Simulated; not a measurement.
# V_Br (site 1) in SrBr2 (Pnma), charge −1

Wanted: the geometry of V_Br (site 1) at charge −1 in SrBr2 (Pnma), and the states that it brings. We take a cell of 72 host atoms with 1 Br taken out.

Calculated with an electronic-structure code; plane-wave PAW DFT, PBEsol; relaxation and single points of a defect supercell at fixed charge in a uniform background.

## 1. Set-up

The cell holds 71 atoms: 24 Sr and 47 Br. Cell: a = 11.228 Å, b = 14.057 Å, c = 15.403 Å, α = 90.0°, β = 90.0°, γ = 90.0°. It derives from SrBr2 (space group Pnma). Nearest the centre at fractional (0.625, 0.417, 0.440): Sr4 at 3.04 Å, Sr28 at 3.04 Å, Sr36 at 3.05 Å, Br11 at 3.79 Å, Br34 at 3.79 Å, Br30 at 3.84 Å, Br41 at 3.87 Å, Br5 at 4.06 Å. The cell carries charge −1.

Coordinates:

```xyz
71
Lattice="11.2284 0.0000 0.0000 0.0000 14.0567 0.0000 0.0000 0.0000 15.4034" Properties=species:S:1:pos:R:3 pbc="T T T"
Sr    9.3400    1.1714    1.0496
Sr    1.8883    3.5142    6.6521
Sr    3.7258    1.1714    2.8012
Sr    7.5025    3.5142    4.9005
Br    4.3842    3.5142    4.7567
Br    6.8442    1.1714    2.9450
Br    1.4026    1.1714    4.7745
Br    1.2300    1.1714    0.9059
Br    7.0168    1.1714    6.7780
Br    9.8258    3.5142    2.9272
Br    9.9984    3.5142    6.7958
Br    4.2116    3.5142    0.9236
Sr    9.3400    1.1714    8.7513
Sr    1.8883    3.5142   14.3538
Sr    3.7258    1.1714   10.5029
Sr    7.5025    3.5142   12.6022
Br    4.3842    3.5142   12.4584
Br    6.8442    1.1714   10.6466
Br    1.4026    1.1714   12.4762
Br    1.2300    1.1714    8.6076
Br    7.0168    1.1714   14.4797
Br    9.8258    3.5142   10.6289
Br    9.9984    3.5142   14.4975
Br    4.2116    3.5142    8.6253
Sr    9.3400    5.8570    1.0496
Sr    1.8883    8.1997    6.6521
Sr    3.7258    5.8570    2.8012
Sr    7.5025    8.1997    4.9005
Br    4.3842    8.1997    4.7567
Br    6.8442    5.8570    2.9450
Br    1.4026    5.8570    4.7745
Br    1.2300    5.8570    0.9059
Br    9.8258    8.1997    2.9272
Br    9.9984    8.1997    6.7958
Br    4.2116    8.1997    0.9236
Sr    9.3400    5.8570    8.7513
Sr    1.8883    8.1997   14.3538
Sr    3.7258    5.8570   10.5029
Sr    7.5025    8.1997   12.6022
Br    4.3842    8.1997   12.4584
Br    6.8442    5.8570   10.6466
Br    1.4026    5.8570   12.4762
Br    1.2300    5.8570    8.6076
Br    7.0168    5.8570   14.4797
Br    9.8258    8.1997   10.6289
Br    9.9984    8.1997   14.4975
Br    4.2116    8.1997    8.6253
Sr    9.3400   10.5425    1.0496
Sr    1.8883   12.8853    6.6521
Sr    3.7258   10.5425    2.8012
Sr    7.5025   12.8853    4.9005
Br    4.3842   12.8853    4.7567
Br    6.8442   10.5425    2.9450
Br    1.4026   10.5425    4.7745
Br    1.2300   10.5425    0.9059
Br    7.0168   10.5425    6.7780
Br    9.8258   12.8853    2.9272
Br    9.9984   12.8853    6.7958
Br    4.2116   12.8853    0.9236
Sr    9.3400   10.5425    8.7513
Sr    1.8883   12.8853   14.3538
Sr    3.7258   10.5425   10.5029
Sr    7.5025   12.8853   12.6022
Br    4.3842   12.8853   12.4584
Br    6.8442   10.5425   10.6466
Br    1.4026   10.5425   12.4762
Br    1.2300   10.5425    8.6076
Br    7.0168   10.5425   14.4797
Br    9.8258   12.8853   10.6289
Br    9.9984   12.8853   14.4975
Br    4.2116   12.8853    8.6253
```

Known beforehand: the electronic dielectric constant, (3.26, 3.26, 3.29), and the static one, (6.43, 6.55, 6.35), from a response run on this crystal (DFPT, PBEsol) at that run's own cell.

The cell's shortest repeat is 11.2 Å.

Spin is on, and the cell's moment is fixed at 2 μB.

## 2. Relaxation, PBEsol

Random displacements of about 0.05 Å break the site symmetry at the start, so that the relaxation can reach a distorted minimum if there is one. Forces are taken at one point at (¼, ¼, ¼). The cell holds 1 electron more than the neutral one, with a uniform background that keeps it neutral on the whole. The moment is locked at 2 μB to get this spin state; other moments, where tried, are runs of their own.

qm1_M2.relax/input.yaml

```yaml
crystal:
  lattice:
    - [11.2283681, 0.0, 0.0]
    - [0.0, 4.68556281, 0.0]
    - [0.0, 0.0, 7.70168959]
  atoms:
    - { symbol: Sr, position: [0.83182333, 0.25, 0.13628497] }
    - { symbol: Sr, position: [0.16817667, 0.75, 0.86371503] }
    - { symbol: Sr, position: [0.33182333, 0.25, 0.36371503] }
    - { symbol: Sr, position: [0.66817667, 0.75, 0.63628497] }
    - { symbol: Br, position: [0.39045606, 0.75, 0.61762279] }
    - { symbol: Br, position: [0.60954394, 0.25, 0.38237721] }
    - { symbol: Br, position: [0.12491414, 0.25, 0.6199282] }
    - { symbol: Br, position: [0.10954394, 0.25, 0.11762279] }
    - { symbol: Br, position: [0.62491414, 0.25, 0.8800718] }
    - { symbol: Br, position: [0.87508586, 0.75, 0.3800718] }
    - { symbol: Br, position: [0.89045606, 0.75, 0.88237721] }
    - { symbol: Br, position: [0.37508586, 0.75, 0.1199282] }
  supercell: [1, 3, 2]
  defects: [{ vacancy: 32 }]
total_charge: -1
basis:
  ecutwfc: 420
  xc_grid: 2
hamiltonian:
  xc: pbesol
  pseudopotentials: { kind: paw, paw: { folder: soft_1 }, xc_functional: pbe }
kpoints:
  mp_grid: { grid: [1, 1, 1], shift: [0.25, 0.25, 0.25] }
magnetization:
  spin_polarized: true
  initial_magnetization: 2
  spin_locking: { lock_magnetization: hard }
scf:
  occupations: { method: fixed }
  max_iter: 80
output:
  forces: true
  charged_corrections: { epsilon: [3.26, 3.26, 3.29], static_epsilon: [6.43, 6.55, 6.35] }
relax:
  f_tol: 0.02
  max_steps: 80
  random_displacement: { amplitude: 0.05, seed: 7258 }
checkpoint:
  write: "../qm1_M2.relax.run"
  compress: false
  write_wavefunctions: true
  write_every: 100000
```

Run with:

```
$ dft run input.yaml --threads 4 --pin off --max-ram 15073MiB --backend cpu --events-out ev --progress --plain --runs-dir out
```

Numbers of over 12 decimals in the logs are rounded to 6 here.

The program printed:

```text
[... repeated set-up lines and file paths are left out, and long positions are rounded to six places ...]
Engine: dft, aarch64-unknown-linux-gnu
Pseudopotentials: kind: paw
Pseudopotential: Sr, paw, valence charge 10, recommended cutoff 420 eV (normal), soft_1/Sr.paw
Pseudopotential: Br, paw, valence charge 7, recommended cutoff 420 eV (normal), soft_1/Br.paw
Functional definition: PBEsol
  exchange = pbesol_x
  correlation = pbesol_c
Crystal: 71 atoms, lattice volume = 2431.172 Å³
Basis set: ecut = 420 eV, 47533 PW (Γ), exchange–correlation on 160×192×216 points (8 copies of the dense FFT grid, shifted against one another)
Bands: 357, of which v1, the nominal top of the filled ones, is band 285 counted from 1 (284 counted from 0)
Symmetry: 1 space group operations
k-points: 1
Non-local potential: Sr, projectors of the file, l = 0: 3, l = 1: 2, l = 2: 2
Non-local potential: Br, projectors of the file, l = 0: 2, l = 1: 2, l = 2: 2
PAW form: soft (Blöchl's): semilocal exchange-correlation on the pseudo side does not see the compensation charge
PAW frozen core: Sr, regenerated for the run's functional, and the local potential with it (the file was generated under x = pbe(κ = 0.804, μ = 0.219515), c = pbe(β = 0.066725))
PAW frozen core: Br, regenerated for the run's functional, and the local potential with it (the file was generated under x = pbe(κ = 0.804, μ = 0.219515), c = pbe(β = 0.066725))
PAW one-centre angular grid: Sr, 110 points (default); XC on 64 Gauss nodes
PAW one-centre angular grid: Br, 110 points (default); XC on 64 Gauss nodes
Initial density: superposition of atomic densities (chi_scale 0.1, normalization cell, long waves kept (reshape's long-wave potential 0.20 eV rms))
Starting moments: Σ|m| = 2 μB on 71 of 71 sites
Initial wavefunctions: pseudopotential atomic-orbital guess
Functional: x = pbesol(κ = 0.804, μ = 0.123457), c = pbesol(β = 0.046)
SCF iter   1: F=—  HF=-212603.524731 eV  |F-HF|=—  |Δ(HF+E_count)|=         —  Δρ=1.91e-2 (↑1.91e-2 ↓1.87e-2)  dr2=9.27e1  dr2_m=8.03e-2  M=2.000 μB ∫|m|=2.028 μB  β_m=0.30  ethr=3.10e-3  ⟨swp⟩=11.0  Hψ=3702  notcnv=0  defer=138
preconditioner: auto → Resta (q_TF=auto, 2.142 Å⁻¹)  ε∞=5.0  [insulator: Δε(μ)=0.054 eV  Ē_g=6.354 eV  n_scr=396 (ndim 8)  ℏωp=12.7 eV  f_vac=0.017  ε∞_Penn≈5.0]
spin=Collinear: Resta preconditioning applied to the charge; magnetization (m = ρ↑ − ρ↓) channel mixes plain (no charge-response kernel on spin).
SCF iter   2: F=—  HF=-212585.227202 eV  |F-HF|=—  |Δ(HF+E_count)|=    1.83e1  Δρ=1.21e-2 (↑1.21e-2 ↓1.19e-2)  dr2=4.02e1  dr2_m=3.59e-2  M=2.000 μB ∫|m|=2.144 μB  β_m=0.57  ethr=3.10e-3  ⟨swp⟩=6.5  Hψ=1127  notcnv=0  defer=132
SCF iter   3: F=—  HF=-212570.983190 eV  |F-HF|=—  |Δ(HF+E_count)|=    1.42e1  Δρ=3.04e-3 (↑2.99e-3 ↓3.04e-3)  dr2=1.91e0  dr2_m=7.84e-3  M=2.000 μB ∫|m|=2.039 μB  β_m=0.78  ethr=3.10e-3  ⟨swp⟩=8.0  Hψ=1681  notcnv=0  defer=140
SCF iter   4: F=—  HF=-212570.869469 eV  |F-HF|=—  |Δ(HF+E_count)|=   1.14e-1  Δρ=1.17e-3 (↑1.11e-3 ↓1.17e-3)  dr2=2.27e-1  dr2_m=6.95e-4  M=2.000 μB ∫|m|=2.038 μB  β_m=0.82  ethr=3.35e-4  ⟨swp⟩=8.0  Hψ=2057  notcnv=0  defer=141
SCF iter   5: F=—  HF=-212570.871855 eV  |F-HF|=—  |Δ(HF+E_count)|=   2.39e-3  Δρ=3.52e-4 (↑3.38e-4 ↓3.52e-4)  dr2=2.21e-2  dr2_m=2.30e-4  M=2.000 μB ∫|m|=2.045 μB  β_m=0.91  ethr=3.98e-5  ⟨swp⟩=5.5  Hψ=981  notcnv=0  defer=140
SCF iter   6: F=—  HF=-212570.897601 eV  |F-HF|=—  |Δ(HF+E_count)|=   2.57e-2  Δρ=1.06e-4 (↑1.06e-4 ↓8.89e-5)  dr2=3.10e-3  dr2_m=2.34e-5  M=2.000 μB ∫|m|=2.046 μB  β_m=0.96  ethr=3.88e-6  ⟨swp⟩=8.0  Hψ=971  notcnv=0  defer=141
SCF iter   7: F=—  HF=-212570.903007 eV  |F-HF|=—  |Δ(HF+E_count)|=   5.41e-3  Δρ=3.27e-5 (↑3.27e-5 ↓3.02e-5)  dr2=2.28e-4  dr2_m=1.57e-6  M=2.000 μB ∫|m|=2.046 μB  β_m=0.98  ethr=5.45e-7  ⟨swp⟩=5.5  Hψ=1117  notcnv=0  defer=140
SCF iter   8: F=—  HF=-212570.903483 eV  |F-HF|=—  |Δ(HF+E_count)|=   4.76e-4  Δρ=1.01e-5 (↑1.01e-5 ↓9.62e-6)  dr2=1.79e-5  dr2_m=2.27e-7  M=2.000 μB ∫|m|=2.045 μB  β_m=0.99  ethr=4.00e-8  ⟨swp⟩=5.5  Hψ=1153  notcnv=0  defer=140
SCF iter   9: F=-212570.903507 eV  HF=-212570.903505 eV  |F-HF|=2.11e-6  |Δ(HF+E_count)|=   2.18e-5  Δρ=3.44e-6 (↑3.44e-6 ↓3.07e-6)  dr2=2.53e-6  dr2_m=2.15e-8  M=2.000 μB ∫|m|=2.045 μB  ethr=1.75e-9  ⟨swp⟩=7.5  Hψ=2208  notcnv=0
SCF 1 converged in 9 iterations: F = -212570.903507 eV  dr2 = 2.53e-6
  greatest PAW one-centre occupation: 0.987 electrons in one spin orbital (limit 2), on the Sr atom at site 3 (counted from 0), in its partial waves of l = 0
relax step   1: F+E_penalty+E_count = -212570.90350734 eV  Δ(F+E_penalty+E_count) = +0.000e0 eV  max|allowed force component| = 3.187e-1 eV/Å  Δτ_max = 0.0000 Å  (9 SCF iters, dr2 threshold 1.00e-5 eV, accepted)
[... the SCF cycles and remarks between the steps are left out from here to the last step ...]
relax step   2: F+E_penalty+E_count = -212571.18704720 eV  Δ(F+E_penalty+E_count) = -2.835e-1 eV  max|allowed force component| = 1.076e-1 eV/Å  Δτ_max = 0.1308 Å  (7 SCF iters, dr2 threshold 6.35e-6 eV, accepted)
relax step   3: F+E_penalty+E_count = -212571.23919859 eV  Δ(F+E_penalty+E_count) = -5.215e-2 eV  max|allowed force component| = 9.338e-2 eV/Å  Δτ_max = 0.2000 Å  (9 SCF iters, dr2 threshold 7.23e-7 eV, accepted)
relax step   4: F+E_penalty+E_count = -212571.27411974 eV  Δ(F+E_penalty+E_count) = -3.492e-2 eV  max|allowed force component| = 8.368e-2 eV/Å  Δτ_max = 0.0502 Å  (7 SCF iters, dr2 threshold 9.94e-7 eV, accepted)
relax step   5: F+E_penalty+E_count = -212571.29481341 eV  Δ(F+E_penalty+E_count) = -2.069e-2 eV  max|allowed force component| = 1.032e-1 eV/Å  Δτ_max = 0.1260 Å  (7 SCF iters, dr2 threshold 5.28e-6 eV, accepted)
relax step   6: F+E_penalty+E_count = -212571.30957788 eV  Δ(F+E_penalty+E_count) = -1.476e-2 eV  max|allowed force component| = 5.164e-2 eV/Å  Δτ_max = 0.0498 Å  (6 SCF iters, dr2 threshold 8.55e-6 eV, accepted)
relax step   7: F+E_penalty+E_count = -212571.29191610 eV  Δ(F+E_penalty+E_count) = +1.766e-2 eV  max|allowed force component| = 1.362e-1 eV/Å  Δτ_max = 0.1797 Å  (7 SCF iters, dr2 threshold 6.68e-7 eV, rejected (line search))
relax step   8: F+E_penalty+E_count = -212571.31534819 eV  Δ(F+E_penalty+E_count) = -5.770e-3 eV  max|allowed force component| = 4.008e-2 eV/Å  Δτ_max = 0.0592 Å  (8 SCF iters, accepted)
relax step   9: F+E_penalty+E_count = -212571.31722870 eV  Δ(F+E_penalty+E_count) = -1.881e-3 eV  max|allowed force component| = 8.035e-3 eV/Å  Δτ_max = 0.0248 Å  (6 SCF iters, dr2 threshold 4.02e-7 eV, accepted)
iter 1 solved again at ethr=1.55e-11 eV; its pass at ethr=3.10e-3 eV (dr2=8.85e-8 eV) is discarded
SCF iter   1: F=—  HF=-212571.317229 eV  |F-HF|=—  |Δ(HF+E_count)|=         —  Δρ=7.19e-7 (↑7.19e-7 ↓6.21e-7)  dr2=8.85e-8  dr2_m=1.30e-9  M=2.000 μB ∫|m|=2.031 μB  β_m=0.30  ethr=1.55e-11  ⟨swp⟩=1.0  Hψ=1744  notcnv=0  defer=137
iter 2 did not close the SCF: its close was put off for a magnetic moment that had not settled (scf_convergence_deferred on its scf_iter line)
SCF iter   2: F=-212571.317229 eV  HF=-212571.317229 eV  |F-HF|=5.75e-8  |Δ(HF+E_count)|=   2.78e-8  Δρ=5.57e-7 (↑5.57e-7 ↓4.79e-7)  dr2=5.76e-8  dr2_m=7.71e-10  M=2.000 μB ∫|m|=2.031 μB  β_m=0.65  ethr=1.55e-11  ⟨swp⟩=3.5  Hψ=1481  notcnv=0
SCF iter   3: F=-212571.317229 eV  HF=-212571.317229 eV  |F-HF|=5.03e-9  |Δ(HF+E_count)|=   7.40e-8  Δρ=1.30e-7 (↑1.30e-7 ↓1.17e-7)  dr2=4.83e-9  dr2_m=1.15e-11  M=2.000 μB ∫|m|=2.031 μB  ethr=1.01e-11  ⟨swp⟩=2.5  Hψ=2178  notcnv=0
SCF 10 converged in 3 iterations: F = -212571.317229 eV  dr2 = 4.83e-9
relax step  10: F+E_penalty+E_count = -212571.31722874 eV  Δ(F+E_penalty+E_count) = -3.458e-8 eV  max|allowed force component| = 7.976e-3 eV/Å  Δτ_max = 0.0000 Å  (3 SCF iters, accepted)
NSCF: frozen V_eff on 1 k-points
the band table was solved once a step of the walk had ended and its energy, with any forces and stress, was formed, with the checks that follow a solve (3825 applications of the Hamiltonian). They found nothing against the state; [...]
SCF converged after 3 iterations
Magnetization: 2.0000 μB (286.0000 up, 284.0000 down)
Absolute magnetization: 2.0295 μB (∫|ρ↑−ρ↓|, with the PAW one-centre terms)
Spin contamination: 0.0019 ħ² per cell (⟨S²⟩ above its minimum at these occupations)
Per-site moments (μB) at R_I (Å): [(0.00110193, 1.252462), (0.00207606, 1.249814), (0.00115975, 1.253514), [... 68 left out ...]
Free energy (F): -212571.317229 eV
Harris-Foulkes:  -212571.317229 eV  (|F-HF|=5.03e-9)
Internal energy: -212571.317229 eV  (E = F + TS)
E sigma→0 (E₀):  -212571.317229 eV
Fermi energy:    7.243865 (↑ 7.272691, ↓ 2.647208) eV
--- Per-component energies (eV) ---
  E_band       = -3767.715569
  E_kinetic    = 11814.211669
  E_local      = -28836.941668  (includes V_loc(G=0)·N_el)
  E_nonlocal   = 8063.782904
  E_hartree    = 7689.753801
  E_xc         = -13366.020737
  E_vxc        = -8898.473124  (∫ρ·V_xc dr)
  E_paw        = -170003.416064  (= ΣΔE_a)
  E_vpaw       = -1289.802581  (= ΣTr[D̂ρ^β])
  E_aug_tail   = -0.000400  (compensation charges beyond the density's cutoff)
  E_ewald      = -27940.247816
  E_core_change = 7.561083  (= ΣΔE_core)
  E_smearing   = -0.000000  (= −TS)
  E_closure    = 0.000000  (closes the sum)
  E_deformation_potential = -10.673072  (in the stress; not in F)
  Σ components = -212571.317229   (vs F -212571.317229, Δ=0.00e0)
--- Forces (eV/Å), atoms counted from 1 ---
  atom   1  Sr     0.00189274     0.00036758    -0.00113300
  atom   2  Sr    -0.00019530    -0.00096647    -0.00074926
  [... 1 atom left out ...]
  atom   4  Sr    -0.00113545     0.00797553     0.00283143
  atom   5  Br    -0.00027081    -0.00204647    -0.00113222
  [... 5 atoms left out ...]
  atom  11  Br     0.00077616     0.00229711    -0.00042509
  [... 16 atoms left out ...]
  atom  28  Sr     0.00252486    -0.00602497    -0.00154903
  atom  29  Br     0.00252161     0.00166956    -0.00087632
  atom  30  Br    -0.00309495     0.00147968    -0.00128222
  [... 3 atoms left out ...]
  atom  34  Br    -0.00364413    -0.00195938     0.00197532
  [... 1 atom left out ...]
  atom  36  Sr    -0.00113162     0.00101777    -0.00268134
  [... 4 atoms left out ...]
  atom  41  Br     0.00189821     0.00000017    -0.00185415
  [... 5 atoms left out ...]
  atom  47  Br    -0.00094906     0.00032886    -0.00128017
  [... 24 atoms left out ...]
  max |Σ_I F_I| component: 8.18e-5 eV/Å
--- Charged-cell corrections in eV (Makov–Payne, q = -1.000 e, ε = [6.430, 6.550, 6.350]) ---
  F (periodic)     = -212571.317229  (uncorrected; the corrections below are reported, never added to it)
  E_corr1          = +0.229233  (monopole, q²α_M/2ε̄L, of the cell on which ε is isotropic)
  F Makov-Payne    = -212571.087995  (F + E_corr1; no measured alignment; for a localised charge, not one spread in a band: unchecked)
  no potential alignment in this run, which stands beside a crystal: run the host's input off dft write-host-input, and read the two finished runs by dft place-levels (neither reads a slab, a wire or a sheet, whose cell leaves a vacuum)
--- Band table (eV) ---
  k-point 0 ↑: bands = ["-30.5148", "-30.5136", "-30.5121", "-30.5090", [... 349 left out ...] "9.3750", "9.3817", "9.3903", "9.4093"]
  k-point 0 ↓: bands = ["-30.5142", "-30.5129", "-30.5117", "-30.5086", [... 349 left out ...] "9.3974", "9.4080", "9.4317", "9.4415"]
--- Relaxed structure (10 steps of the walk, 9 accepted, 0 SCFs on fresh bases) ---
  F+E_penalty+E_count = -212571.31722874 eV   max|allowed force component| = 7.976e-3 eV/Å
  atoms:
    - { symbol: Sr, position: [0.831593, 0.083832, 0.067002] }
    - { symbol: Sr, position: [0.166875, 0.252149, 0.433246] }
    [... 1 atom left out ...]
    - { symbol: Sr, position: [0.674584, 0.256710, 0.319285] }
    - { symbol: Br, position: [0.393531, 0.251981, 0.311197] }
    [... 5 atoms left out ...]
    - { symbol: Br, position: [0.890532, 0.250600, 0.442299] }
    [... 16 atoms left out ...]
    - { symbol: Sr, position: [0.671061, 0.574180, 0.335281] }
    - { symbol: Br, position: [0.394755, 0.580897, 0.309881] }
    - { symbol: Br, position: [0.607965, 0.417678, 0.191828] }
    [... 3 atoms left out ...]
    - { symbol: Br, position: [0.908561, 0.587793, 0.432703] }
    [... 1 atom left out ...]
    - { symbol: Sr, position: [0.818517, 0.429718, 0.557152] }
    [... 4 atoms left out ...]
    - { symbol: Br, position: [0.604769, 0.415584, 0.688976] }
    [... 5 atoms left out ...]
    - { symbol: Br, position: [0.381920, 0.582695, 0.561619] }
    [... 24 atoms left out ...]
```

Wall time 16 min (4 threads of Arm Neoverse V1, shared host); peak memory 7.9 GiB.

The steps of the relaxation:

| step | energy less that of the first step (eV) | largest force component (eV/Å) |
| --- | --- | --- |
| 1 | 0.0000 | 0.3187 |
| 2 | -0.2835 | 0.1076 |
| 3 | -0.3357 | 0.0934 |
| 4 | -0.3706 | 0.0837 |
| 5 | -0.3913 | 0.1032 |
| 6 | -0.4061 | 0.0516 |
| 7 | -0.3884 | 0.1362 |
| 8 | -0.4118 | 0.0401 |
| 9 | -0.4137 | 0.0080 |
| 10 | -0.4137 | 0.0080 |

Relaxation step 7 was tried and not accepted.

The atoms that moved most (Å, from the sites as typed, ahead of the random displacement, the mean shift of all atoms taken out):

| atom | dx | dy | dz | length |
| --- | --- | --- | --- | --- |
| Sr36 | -0.159 | 0.181 | -0.171 | 0.295 |
| Sr28 | 0.023 | -0.131 | 0.262 | 0.294 |
| Br34 | 0.194 | 0.060 | -0.132 | 0.242 |
| Sr60 | -0.105 | -0.195 | -0.053 | 0.228 |
| Br22 | -0.076 | 0.079 | -0.101 | 0.149 |
| Br45 | 0.101 | -0.051 | 0.061 | 0.128 |
| Br56 | -0.066 | 0.095 | -0.040 | 0.122 |
| Br69 | -0.057 | -0.079 | -0.056 | 0.112 |

The largest force component ends at 0.0080 eV/Å, within the tolerance of 0.02 eV/Å. The energy fell by 0.41 eV, counted from the randomly displaced start.

The atoms nearest to the centre after the run:

| atom | distance (Å) |
| --- | --- |
| Sr28 | 2.788 |
| Sr36 | 2.831 |
| Sr4 | 2.971 |
| Br11 | 3.788 |
| Br30 | 3.828 |
| Br41 | 3.841 |
| Br34 | 3.993 |
| Br29 | 4.003 |
| Br5 | 4.006 |
| Br47 | 4.049 |

[end of part 1 of 2]

[Logs are printed without paths, hosts, clocks, repeated set-up lines and the standing remarks that a program may print on its own settings, such as how far it seeks lower states.]

[Hosts, paths, dates, database ids (printed as entryN), source tags and the programs' standing remarks are cut or masked in the printed files.]

[A defect's name tells the site on which it was built; relaxed atoms can leave that site.]

[For some hosts the program warned that the k-mesh of the response run may be too coarse for force constants and the static dielectric constant; such warnings are not shown here.]
